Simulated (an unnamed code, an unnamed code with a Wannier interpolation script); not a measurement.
# CaTiO3 (I4/mcm): quasiparticle bands by Wannier interpolation

Aim: the G0W0 bands of CaTiO3 (I4/mcm) along the symmetry lines, with the gap off the mesh.

Method: LDA, Wannier functions and G0W0, plane waves, PAW, in the unnamed code.

### 1. The starting structure

The structure is tetragonal, space group I4/mcm (No. 140). Conventional cell: a = 5.498 Å, b = 5.498 Å, c = 7.783 Å, α = 90.00°, β = 90.00°, γ = 90.00°. Ca has 12 O at 2.63 to 2.87 Å nearest. Ti has 6 O at 1.95 Å nearest. Nearest to O lie 2 Ti at 1.95 Å and 4 Ca at 2.75 Å. Nearest to O lie 2 Ti at 1.95 Å and 4 Ca at 2.63 to 2.87 Å. Farther neighbours and most contacts between anions are not listed.

As a file:

```cif
data_structure
_symmetry_space_group_name_H-M 'I4/mcm'
_symmetry_Int_Tables_number 140
_cell_length_a 5.4984
_cell_length_b 5.4984
_cell_length_c 7.7828
_cell_angle_alpha 90.000
_cell_angle_beta 90.000
_cell_angle_gamma 90.000
_cell_volume 235.29
loop_
_atom_site_label
_atom_site_type_symbol
_atom_site_symmetry_multiplicity
_atom_site_Wyckoff_symbol
_atom_site_fract_x
_atom_site_fract_y
_atom_site_fract_z
_atom_site_occupancy
Ca1 Ca 4 b 0.00000 0.50000 0.25000 1
Ti1 Ti 4 c 0.00000 0.00000 0.00000 1
O1 O 4 a 0.00000 0.00000 0.25000 1
O2 O 8 h 0.22840 0.72840 0.00000 1
```

The cell and positions come from the Crystallography Open Database and are kept as given unless a step says otherwise. The default PAW set here is soft_2. Its files were made with PBE.

### 2. LDA bands

The cheap functional maps the bands first; the places of the edges decide which points the dearer methods must see.

This step: DFT, LDA, plane waves, PAW.

File input.yaml:

```yaml
crystal:
  lattice:
    - [-2.7492, 2.7492, 3.8914]
    - [2.7492, -2.7492, 3.8914]
    - [2.7492, 2.7492, -3.8914]
  atoms:
    - { symbol: Ca, position: [0.75, 0.25, 0.5] }
    - { symbol: Ca, position: [0.25, 0.75, 0.5] }
    - { symbol: Ti, position: [0.0, 0.0, 0.0] }
    - { symbol: Ti, position: [0.5, 0.5, 0.0] }
    - { symbol: O, position: [0.25, 0.25, 0.0] }
    - { symbol: O, position: [0.75, 0.75, 0.0] }
    - { symbol: O, position: [0.7284, 0.2284, 0.9568] }
    - { symbol: O, position: [0.2284, 0.2716, 0.5] }
    - { symbol: O, position: [0.2716, 0.7716, 0.0432] }
    - { symbol: O, position: [0.7716, 0.7284, 0.5] }
kpoints:
  mp_grid: { grid: [4, 4, 4] }
  band_path:
    path:
      - [[0.0, 0.0, 0.0], [0.0, 0.0, 0.5], [0.25, 0.25, 0.25], [0.0, 0.5, 0.0], [0.0, 0.0, 0.0], [0.5, 0.5, -0.5], [0.37477884, 0.62522116, -0.37477884]]
      - [[-0.37477884, 0.37477884, 0.37477884], [0.0, 0.0, 0.0]]
      - [[0.0, 0.0, 0.5], [-0.24955767, 0.24955767, 0.5]]
      - [[0.5, 0.5, -0.24955767], [0.5, 0.5, -0.5]]
    npoints: 10
hamiltonian:
  xc: lda
scf:
  occupations: { method: fermi_dirac, width: 0.02 }
  n_extra_bands: 62
output:
  eigenvalues: true
  fatbands: true
  write_density: true
  write_potential: true
  elf: true
  volumetric_format: npy
```

Started as:

```bash
> dft run input.yaml --threads 3 --pin off --max-ram 92160MiB --backend cuda --events-out ev --progress --plain --runs-dir out --devices 1 --max-vram 13GiB
```

Numbers of over 12 decimals in the logs are rounded to 6 here.

What it wrote:

```text
scf.n_extra_bands = 62 over 40 filled bands (N_el = 80.0): the run solves 102 bands
GPUs: using 1 of 1 available (devices: 1).
Engine: dft, x86_64-unknown-linux-gnu
Pseudopotentials: kind: paw
Pseudopotential: Ca, paw, valence charge 10, recommended cutoff 420 eV (normal), Ca.paw
Pseudopotential: Ti, paw, valence charge 12, recommended cutoff 420 eV (normal), Ti.paw
Pseudopotential: O, paw, valence charge 6, recommended cutoff 420 eV (normal), O.paw
Functional definition: SPW92
  exchange = slater_x
  correlation = pw_c
device memory: the entry about to start is reckoned to put 5.6 GiB on a device that reports 48.9 GiB free (of which the cap on the GPU budget leaves the run 13.0 GiB)
GPU FFT provider: cuFFT
GPU libraries: cuBLAS 13.8.2, cuFFT 12.4.0, cuSOLVER 12.3.4
Crystal: 10 atoms, lattice volume = 117.646 Å³
Basis set: ecut = 420 eV, 2277 PW (Γ)
Bands: 102, of which v1, the nominal top of the filled ones, is band 40 counted from 1 (39 counted from 0)
Symmetry: 16 space group operations
Space group: I4/mcm (ITA 140), of the structure as read, at distance tolerance 4.9e-5 Å
k-points: 13 of 64
Non-local potential: Ca, projectors of the file, l = 0: 3, l = 1: 2, l = 2: 2
Non-local potential: Ti, projectors of the file, l = 0: 3, l = 1: 2, l = 2: 3, l = 3: 1
Non-local potential: O, projectors of the file, l = 0: 2, l = 1: 2, l = 2: 1
PAW form: soft (Blöchl's): semilocal exchange-correlation on the pseudo side does not see the compensation charge
PAW frozen core: Ca, regenerated for the run's functional, and the local potential with it (the file was generated under x = pbe(κ = 0.804, μ = 0.219515), c = pbe(β = 0.066725))
PAW frozen core: Ti, regenerated for the run's functional, and the local potential with it (the file was generated under x = pbe(κ = 0.804, μ = 0.219515), c = pbe(β = 0.066725))
PAW frozen core: O, regenerated for the run's functional, and the local potential with it (the file was generated under x = pbe(κ = 0.804, μ = 0.219515), c = pbe(β = 0.066725))
PAW one-centre angular grid: Ca, 110 points (default); XC on 64 Gauss nodes
PAW one-centre angular grid: Ti, 590 points (default); XC on 64 Gauss nodes
PAW one-centre angular grid: O, 110 points (default); XC on 64 Gauss nodes
Initial density: superposition of atomic densities (neutral atoms: chi_scale 0, normalization atom), corrected by the library's trained network
Initial wavefunctions: pseudopotential atomic-orbital guess
GPU buffer pool allocated for 64000 grid points (all kernels)
GPU transforms: local potential and band sums: pruned to the plane-wave sphere, on 40×40×40
Functional: x = slater, c = lda
SCF iter   1: F=—  HF=-11794.518415 eV  |F-HF|=—  |Δ(HF+E_count)|=         —  Δρ=2.01e-2  dr2=4.58e-1  ethr=1.77e-3  ⟨swp⟩=5.8  Hψ=6558  notcnv=0  defer=341
preconditioner: auto → Resta (q_TF=auto, 2.558 Å⁻¹)  ε∞=2.2  [insulator: Δε(μ)=1.603 eV  Ē_g=24.166 eV  σ=0.020 eV  W_gap=1.00  n_scr=26 (ndim 8)  ℏωp=26.5 eV  f_vac=0.001  D(μ)=0.00/eV (n_scr^D=0)  ε∞_Penn≈2.2]
SCF iter   2: F=—  HF=-11794.439916 eV  |F-HF|=—  |Δ(HF+E_count)|=   7.85e-2  Δρ=9.14e-3  dr2=1.06e-1  ethr=5.73e-4  ⟨swp⟩=2.0  Hψ=1614  notcnv=0  defer=662
SCF iter   3: F=—  HF=-11794.418657 eV  |F-HF|=—  |Δ(HF+E_count)|=   2.13e-2  Δρ=1.25e-3  dr2=2.18e-3  ethr=1.33e-4  ⟨swp⟩=2.0  Hψ=920  notcnv=0  defer=724
SCF iter   4: F=—  HF=-11794.418271 eV  |F-HF|=—  |Δ(HF+E_count)|=   3.86e-4  Δρ=9.60e-5  dr2=4.26e-6  ethr=2.72e-6  ⟨swp⟩=2.0  Hψ=925  notcnv=0  defer=726
SCF iter   5: F=—  HF=-11794.417908 eV  |F-HF|=—  |Δ(HF+E_count)|=   3.64e-4  Δρ=2.19e-5  dr2=3.41e-7  ethr=5.32e-9  ⟨swp⟩=2.1  Hψ=1096  notcnv=0  defer=726
SCF iter   6: F=-11794.417908 eV  HF=-11794.417908 eV  |F-HF|=4.15e-10  |Δ(HF+E_count)|=   4.44e-9  Δρ=3.84e-6  dr2=1.60e-8  ethr=1.25e-10  ⟨swp⟩=10.8  Hψ=7801  notcnv=0
SCF 1 converged in 6 iterations: F = -11794.417908 eV  dr2 = 1.60e-8
[...]
device memory: the entry about to start is reckoned to put 4.2 GiB on a device that reports 49.1 GiB free (of which the cap on the GPU budget leaves the run 13.0 GiB)
NSCF: frozen V_eff on 94 k-points
SCF converged after 6 iterations
Free energy (F): -11794.417908 eV
Harris-Foulkes:  -11794.417908 eV  (|F-HF|=4.15e-10)
Internal energy: -11794.417908 eV  (E = F + TS)
E sigma→0 (E₀):  -11794.417908 eV
Fermi energy:    9.514173 eV
--- Per-component energies (eV) ---
  E_band       = -601.730384
  E_kinetic    = 2141.712092
  E_local      = -4965.292064  (includes V_loc(G=0)·N_el)
  E_nonlocal   = 443.411891
  E_hartree    = 1806.010444
  E_xc         = -902.942997
  E_vxc        = -1148.161976  (∫ρ·V_xc dr)
  E_paw        = -4506.203495  (= ΣΔE_a)
  E_vpaw       = -685.436666  (= ΣTr[D̂ρ^β])
  E_aug_tail   = 0.015251  (compensation charges beyond the density's cutoff)
  E_ewald      = -5812.928791
  E_core_change = 1.799761  (= ΣΔE_core)
  E_smearing   = -0.000000  (= −TS)
  E_closure    = 0.000000  (closes the sum)
  Σ components = -11794.417908   (vs F -11794.417908, Δ=0.00e0)
--- Band table (eV; the first three rows and the last of 13) ---
  k-point 0: bands = [... 36 lower, 8.1753, 8.4555, 8.5808, 8.5808, 10.4410, 10.4410, 10.4471, 12.6974, ... 58 higher]
  k-point 1: bands = [... 36 lower, 7.9114, 7.9646, 7.9705, 8.5655, 10.5097, 11.4818, 11.5058, 12.5404, ... 58 higher]
  k-point 2: bands = [... 36 lower, 6.8943, 7.8759, 7.8907, 8.5274, 10.5910, 12.3128, 12.3258, 12.3304, ... 58 higher]
  k-point 12: bands = [... 36 lower, 6.8810, 7.9211, 7.9211, 8.4661, 10.6200, 12.2822, 12.2822, 12.4746, ... 58 higher]
```

Elapsed: 11 s, on 1 × NVIDIA H100 80GB HBM3 (shared by 6 runs) with 3 threads of AMD EPYC 7R13 (Zen 3), shared host; peak memory 1 GiB; 13 s of CPU time.

Numbers from this step:

```yaml
filled_bands: 40
gap: 1.857 eV
valence_top_at: k = (0.000, 0.000, 0.100)
conduction_bottom_at: Γ
least_direct_gap: 1.860 eV
```

The gap is indirect, with the least direct gap 0.003 eV higher.

ELF in the ac plane of the conventional cell at fractional y = 0.000, with atoms of Ca and Ti and O within 0.2 Å of it. It is the smooth field of the valence electrons, not physical close to the nuclei.

Ten even steps from '0' (0.02) to '9' (0.85), each cell a mean:
```
462010000011155
530000000000025
431000354100124
885104899610478
698217999931697
698217999931697
886104999710478
431000365200124
530000000000024
462010000011155
163011000011153
651010000000036
320000121000013
663102687400256
897206999820588
588317999931697
897206999820598
764102688400256
320000122000013
651010000000036
163011000011153
```
Columns run along a (5.5 Å), rows up along c (7.8 Å), edges of the conventional cell, whose origin can differ from the input's. Atoms in or near the plane, at fractional coordinates: Ca at (0.50, 0.75), Ca at (0.50, 0.25), Ti at (0.00, 0.00), Ti at (0.00, 0.50), O at (0.00, 0.25), O at (0.00, 0.75).

Valence density in the ac plane of the conventional cell at fractional y = 0.000, with atoms of Ca and Ti and O within 0.2 Å of it. It is the smooth field of the valence electrons, not physical close to the nuclei.

Values in units of 1e0 e/Å³, 21 rows by 15 columns, each cell a mean:
```
8.2 4.3 0.8 0.2 0.1 0.1 0.1 0.0 0.1 0.1 0.1 0.2 0.3 2.3 7.0
2.9 1.3 0.3 0.1 0.1 0.1 0.1 0.1 0.1 0.1 0.1 0.1 0.2 0.7 2.3
0.8 0.5 0.2 0.1 0.1 0.1 0.3 0.6 0.5 0.2 0.1 0.1 0.1 0.3 0.7
2.4 1.2 0.4 0.1 0.1 0.4 1.7 3.0 2.4 0.9 0.2 0.1 0.2 0.7 2.0
6.2 2.9 0.7 0.2 0.2 1.0 3.8 6.1 5.1 2.0 0.4 0.1 0.3 1.6 5.0
6.3 3.0 0.7 0.2 0.2 1.0 3.8 6.2 5.2 2.1 0.4 0.1 0.3 1.6 5.1
2.6 1.3 0.4 0.1 0.1 0.5 1.8 3.1 2.5 0.9 0.2 0.1 0.2 0.7 2.1
0.8 0.5 0.2 0.1 0.1 0.1 0.4 0.6 0.5 0.2 0.1 0.1 0.1 0.3 0.7
2.8 1.2 0.3 0.1 0.1 0.1 0.1 0.1 0.1 0.1 0.1 0.1 0.2 0.6 2.2
8.0 4.2 0.8 0.2 0.1 0.1 0.1 0.0 0.1 0.1 0.1 0.2 0.3 2.2 6.8
9.4 5.4 1.0 0.2 0.2 0.1 0.1 0.0 0.1 0.1 0.1 0.2 0.4 3.0 8.3
5.6 2.7 0.5 0.2 0.1 0.1 0.1 0.1 0.1 0.1 0.1 0.1 0.2 1.4 4.6
1.3 0.6 0.2 0.1 0.1 0.1 0.1 0.2 0.2 0.1 0.1 0.1 0.1 0.4 1.0
1.2 0.7 0.3 0.1 0.1 0.2 0.8 1.5 1.2 0.4 0.1 0.1 0.2 0.5 1.0
4.4 2.0 0.5 0.1 0.1 0.7 2.8 4.7 3.9 1.5 0.3 0.1 0.3 1.1 3.5
6.9 3.4 0.7 0.2 0.2 1.1 4.2 6.6 5.6 2.3 0.4 0.1 0.4 1.8 5.7
4.5 2.1 0.5 0.1 0.1 0.8 2.9 4.9 4.0 1.5 0.3 0.1 0.3 1.2 3.6
1.3 0.7 0.3 0.1 0.1 0.3 0.9 1.6 1.2 0.5 0.1 0.1 0.2 0.5 1.1
1.2 0.6 0.2 0.1 0.1 0.1 0.2 0.2 0.2 0.1 0.1 0.1 0.1 0.4 1.0
5.4 2.5 0.5 0.2 0.1 0.1 0.1 0.1 0.1 0.1 0.1 0.1 0.2 1.3 4.4
9.4 5.4 1.0 0.2 0.2 0.1 0.1 0.0 0.1 0.1 0.1 0.2 0.4 2.9 8.2
```
Columns run along a (5.5 Å), rows up along c (7.8 Å), edges of the conventional cell, whose origin can differ from the input's. Atoms in or near the plane, at fractional coordinates: Ca at (0.50, 0.75), Ca at (0.50, 0.25), Ti at (0.00, 0.00), Ti at (0.00, 0.50), O at (0.00, 0.25), O at (0.00, 0.75).

### 3. Wannier functions (O:2p Ti:3d) on 8×8×8

Localised functions give a small Hamiltonian that interpolates between mesh points at no cost.

This step: maximally localised Wannier functions, LDA, plane waves, PAW.

input.yaml, the sections that differ from step 2:

```yaml
kpoints:
  mp_grid: { grid: [4, 4, 4] }
scf:
  occupations: { method: fixed }
  n_extra_bands: 62
output:
  wannier:
    kmesh: [8, 8, 8]
    projections: [{ species: O, l: p, shell: 2 }, { species: Ti, l: d, shell: 3 }]
    minimise: true
    write_hr: true
    seedname: w
    conv_tol: 1.0e-07
    max_iter: 4000
    disentanglement:
      window: [3.62, 17.49]
      frozen_window: [3.62, 13.34]
      conv_tol: 1.0e-08
# crystal, hamiltonian: as in step 2
```

What it wrote:

```text
[...]
GPUs: using 1 of 1 available (devices: 1).
[...]
GPU FFT provider: cuFFT
GPU libraries: cuBLAS 13.8.2, cuFFT 12.4.0, cuSOLVER 12.3.4
Crystal: 10 atoms, lattice volume = 117.646 Å³
Basis set: ecut = 420 eV, 2277 PW (Γ)
Bands: 102, of which v1, the nominal top of the filled ones, is band 40 counted from 1 (39 counted from 0)
Symmetry: 16 space group operations
[...]
k-points: 13 of 64
[...]
GPU buffer pool allocated for 64000 grid points (all kernels)
[...]
SCF iter   1: F=—  HF=-11794.518544 eV  |F-HF|=—  |Δ(HF+E_count)|=         —  Δρ=2.02e-2  dr2=4.63e-1  ethr=1.77e-3  ⟨swp⟩=4.1  Hψ=4926  notcnv=0  defer=747
[...]
SCF iter   8: F=-11794.417908 eV  HF=-11794.417908 eV  |F-HF|=4.35e-9  |Δ(HF+E_count)|=   1.64e-7  Δρ=4.56e-6  dr2=1.53e-8  ethr=1.25e-10  ⟨swp⟩=11.5  Hψ=9785  notcnv=0
SCF 1 converged in 8 iterations: F = -11794.417908 eV  dr2 = 1.53e-8
[...]
NSCF: frozen V_eff on 13 k-points
the band table was solved once the SCF had ended and its energy, with any forces and stress, was formed, with the checks that follow a solve (4809 applications of the Hamiltonian). They found nothing against the state; the energy, forces and stress were not computed again (output.eigenvalues in the input reference)
[...]
the Wannier pass solved 63 of the 512 points of its mesh, and has the states at the others by symmetry: states obtained by the crystal's operations at points that were solved too leave a residual of 3.45e-13 eV (read by the count's bands and the next), within 6.67e-6 eV
SCF converged after 8 iterations
Free energy (F): -11794.417908 eV
[...]
Internal energy: -11794.417908 eV  (E = F + TS)
E sigma→0 (E₀):  -11794.417908 eV
Fermi energy:    8.580814 eV
[...]
--- Band table (eV; the first three rows and the last of 13) ---
  k-point 0: bands = [... 36 lower, 8.1753, 8.4555, 8.5808, 8.5808, 10.4410, 10.4410, 10.4470, 12.6974, ... 58 higher]
  k-point 1: bands = [... 36 lower, 7.9114, 7.9646, 7.9704, 8.5654, 10.5097, 11.4818, 11.5058, 12.5404, ... 58 higher]
  k-point 2: bands = [... 36 lower, 6.8943, 7.8759, 7.8907, 8.5274, 10.5910, 12.3128, 12.3258, 12.3304, ... 58 higher]
  k-point 12: bands = [... 36 lower, 6.8809, 7.9211, 7.9211, 8.4661, 10.6200, 12.2822, 12.2822, 12.4746, ... 58 higher]
Wannier search: line search 1 of at most 4000: gauge-dependent spread (as the search counts it) 0.5697553 Å², largest recent change 4.6e-1 Å² and fall left 1.5e-4 Å² against conv_tol 1.0e-7 Å², 0 stops escaped
```

It took 34 s on 1 × NVIDIA H100 80GB HBM3 (shared by 6 runs) with 3 threads; peak memory 2.1 GiB.

w.win, one line in 2:

```text
! dft wannier90 interface
! states of the run's bands (counted from 1): 1-62
num_wann  = 28
conv_tol = 1e-7
dis_win_min = 3.62
dis_froz_min = 3.62
dis_num_iter = 10000
guiding_centres = true
write_hr = true
begin unit_cell_cart
                  -2.7492                   2.7492                   3.8914
                   2.7492                   2.7492                  -3.8914

Ca                      0.75                     0.25                      0.5
Ti                       0.0                      0.0                      0.0
O                       0.25                     0.25                      0.0
O                     0.7284                   0.2284                   0.9568
O                     0.2716                   0.7716                   0.0432
end atoms_frac
mp_grid = 8 8 8
```

Numbers from this step:

```
gauge-invariant spread     : 25.80 Å²
diagonal spread            : 1.94e-4 Å²
off-diagonal spread        : 0.5635 Å²
total spread               : 26.37 Å²
least projectability       : 0.2127
localisation steps         : 40
disentanglement steps      : 135
r.m.s. interpolation error : 3.09e-4 eV
r.m.s. error near the gap  : 3.61e-4 eV
```

Near the gap the model misses directly solved bands by 0.4 meV r.m.s. and by 6 meV at most in the window tested. This tests the starting bands, not the corrections carried with them.

Wannier functions, by row:

| function | x (Å) | y (Å) | z (Å) | spread (Å²) | nearest atom | distance (Å) |
| --- | --- | --- | --- | --- | --- | --- |
| 1 | 0 | 0 | 1.946 | 0.869 | O5 | 0 |
| 2 | 0 | 0 | 1.946 | 0.987 | O5 | 0 |
| 3 | 0 | 0 | 1.946 | 0.869 | O5 | 0 |
| 4 | 0 | 0 | 5.837 | 0.869 | O6 | 0 |
| 5 | 0 | 0 | 5.837 | 0.987 | O6 | 0 |
| 6 | 0 | 0 | 5.837 | 0.869 | O6 | 0 |
| 7 | 1.252 | 4.001 | 0 | 0.765 | O7 | 0.005 |
| 8 | 1.242 | 3.991 | 0.014 | 0.99 | O7 | 0.024 |
| 9 | 1.242 | 3.991 | -0.014 | 0.99 | O7 | 0.024 |
| 10 | 1.508 | 1.242 | -0.014 | 0.99 | O8 | 0.024 |
| 11 | 1.508 | 1.242 | 0.014 | 0.99 | O8 | 0.024 |
| 12 | 1.497 | 1.252 | 0 | 0.765 | O8 | 0.005 |
| 13 | 1.508 | -1.242 | 3.905 | 0.99 | O9 | 0.024 |
| 14 | 1.497 | -1.252 | 3.891 | 0.765 | O9 | 0.005 |
| 15 | 1.508 | -1.242 | 3.878 | 0.99 | O9 | 0.024 |
| 16 | 1.242 | 1.508 | 3.905 | 0.99 | O10 | 0.024 |
| 17 | 1.242 | 1.508 | 3.878 | 0.99 | O10 | 0.024 |
| 18 | 1.252 | 1.497 | 3.891 | 0.765 | O10 | 0.005 |
| 19 | 0 | 0 | 0 | 0.801 | Ti3 | 0 |
| 20 | 0 | 0 | 0 | 1.014 | Ti3 | 0 |
| 21 | 0 | 0 | 0 | 1.029 | Ti3 | 0 |
| 22 | 0 | 0 | 0 | 1.014 | Ti3 | 0 |
| 23 | 0 | 0 | 0 | 1.108 | Ti3 | 0 |
| 24 | 0 | 0 | 3.891 | 0.801 | Ti4 | 0 |
| 25 | 0 | 0 | 3.891 | 1.029 | Ti4 | 0 |
| 26 | 0 | 0 | 3.891 | 1.014 | Ti4 | 0 |
| 27 | 0 | 0 | 3.891 | 1.014 | Ti4 | 0 |
| 28 | 0 | 0 | 3.891 | 1.108 | Ti4 | 0 |

Frozen up to 4.76 eV; above it the model need not follow the bands. The electronic bands at the labelled points (eV, zero at the valence-band top):

| point | band 37 | band 38 | band 39 | band 40 | band 41 | band 42 | band 43 | band 44 |
| --- | --- | --- | --- | --- | --- | --- | --- | --- |
| Γ | -0.41 | -0.13 | 0.00 | 0.00 | 1.86 | 1.86 | 1.86 | 4.11 |
| halfway | -0.67 | -0.62 | -0.61 | -0.02 | 1.93 | 2.90 | 2.92 | 3.96 |
| X | -1.69 | -0.71 | -0.69 | -0.06 | 2.01 | 3.73 | 3.74 | 3.75 |
| halfway | -1.35 | -1.07 | -0.91 | -0.19 | 2.33 | 3.58 | 3.74 | 3.74 |
| P | -1.30 | -1.30 | -0.64 | -0.64 | 2.99 | 2.99 | 3.74 | 3.74 |
| halfway | -1.14 | -1.14 | -0.63 | -0.63 | 3.08 | 3.08 | 3.58 | 3.58 |
| N | -0.86 | -0.86 | -0.59 | -0.59 | 3.29 | 3.29 | 3.36 | 3.36 |
| halfway | -0.80 | -0.38 | -0.38 | -0.20 | 2.37 | 2.47 | 2.48 | 4.06 |
| Γ | -0.41 | -0.13 | 0.00 | 0.00 | 1.86 | 1.86 | 1.86 | 4.11 |
| halfway | -0.66 | -0.57 | -0.57 | -0.12 | 1.95 | 2.91 | 2.91 | 4.04 |
| M | -1.70 | -0.66 | -0.66 | -0.12 | 2.04 | 3.70 | 3.70 | 3.89 |
| halfway | -1.62 | -0.89 | -0.76 | -0.17 | 2.20 | 3.65 | 3.66 | 3.87 |
| S | -1.44 | -1.20 | -0.93 | -0.31 | 2.58 | 3.48 | 3.54 | 3.83 |
| jump to S0 | -1.44 | -1.20 | -0.93 | -0.31 | 2.58 | 3.48 | 3.54 | 3.83 |
| halfway | -0.85 | -0.60 | -0.52 | -0.25 | 2.49 | 2.63 | 2.85 | 3.82 |
| Γ | -0.41 | -0.13 | 0.00 | 0.00 | 1.86 | 1.86 | 1.86 | 4.11 |
| jump to X | -1.69 | -0.71 | -0.69 | -0.06 | 2.01 | 3.73 | 3.74 | 3.75 |
| halfway | -1.33 | -1.04 | -0.92 | -0.19 | 2.32 | 3.55 | 3.74 | 3.74 |
| R | -1.30 | -1.27 | -0.64 | -0.63 | 2.96 | 3.00 | 3.71 | 3.82 |
| jump to G | -1.30 | -1.27 | -0.64 | -0.63 | 2.96 | 3.00 | 3.71 | 3.82 |
| halfway | -1.35 | -1.02 | -0.88 | -0.23 | 2.35 | 3.52 | 3.69 | 3.84 |
| M | -1.70 | -0.66 | -0.66 | -0.12 | 2.04 | 3.70 | 3.70 | 3.89 |

The same for Kohn-Sham, solved directly:

| point | band 37 | band 38 | band 39 | band 40 | band 41 | band 42 | band 43 | band 44 |
| --- | --- | --- | --- | --- | --- | --- | --- | --- |
| Γ | -0.41 | -0.13 | 0.00 | 0.00 | 1.86 | 1.86 | 1.86 | 4.11 |
| X | -1.69 | -0.71 | -0.69 | -0.06 | 2.01 | 3.73 | 3.74 | 3.75 |
| P | -1.30 | -1.30 | -0.64 | -0.64 | 2.99 | 2.99 | 3.74 | 3.74 |
| N | -0.86 | -0.86 | -0.59 | -0.59 | 3.29 | 3.29 | 3.36 | 3.36 |
| Γ | -0.41 | -0.13 | 0.00 | 0.00 | 1.86 | 1.86 | 1.86 | 4.11 |
| M | -1.70 | -0.66 | -0.66 | -0.12 | 2.04 | 3.70 | 3.70 | 3.89 |
| S | -1.44 | -1.20 | -0.93 | -0.31 | 2.58 | 3.48 | 3.54 | 3.83 |
| S0 | -1.44 | -1.20 | -0.93 | -0.31 | 2.58 | 3.48 | 3.54 | 3.83 |
| Γ | -0.41 | -0.13 | 0.00 | 0.00 | 1.86 | 1.86 | 1.86 | 4.11 |
| X | -1.69 | -0.71 | -0.69 | -0.06 | 2.01 | 3.73 | 3.74 | 3.75 |
| R | -1.30 | -1.27 | -0.64 | -0.63 | 2.96 | 3.00 | 3.71 | 3.82 |
| G | -1.30 | -1.27 | -0.64 | -0.63 | 2.96 | 3.00 | 3.71 | 3.82 |
| M | -1.70 | -0.66 | -0.66 | -0.12 | 2.04 | 3.70 | 3.70 | 3.89 |

(Part 1 of 2 ends here.)

[Paths, hosts, dates, memory and timing lines, banners, echoed tables and standing remarks are left out of the program output.]

[Logs are printed without paths, hosts, clocks, repeated set-up lines and the standing remarks that a program may print on its own settings, such as how far it seeks lower states.]

[Runs of the session that timed out or met a known fault of the program may be left out.]

[Hosts, paths, dates, database ids (printed as entryN), source tags and the programs' standing remarks are cut or masked in the printed files.]
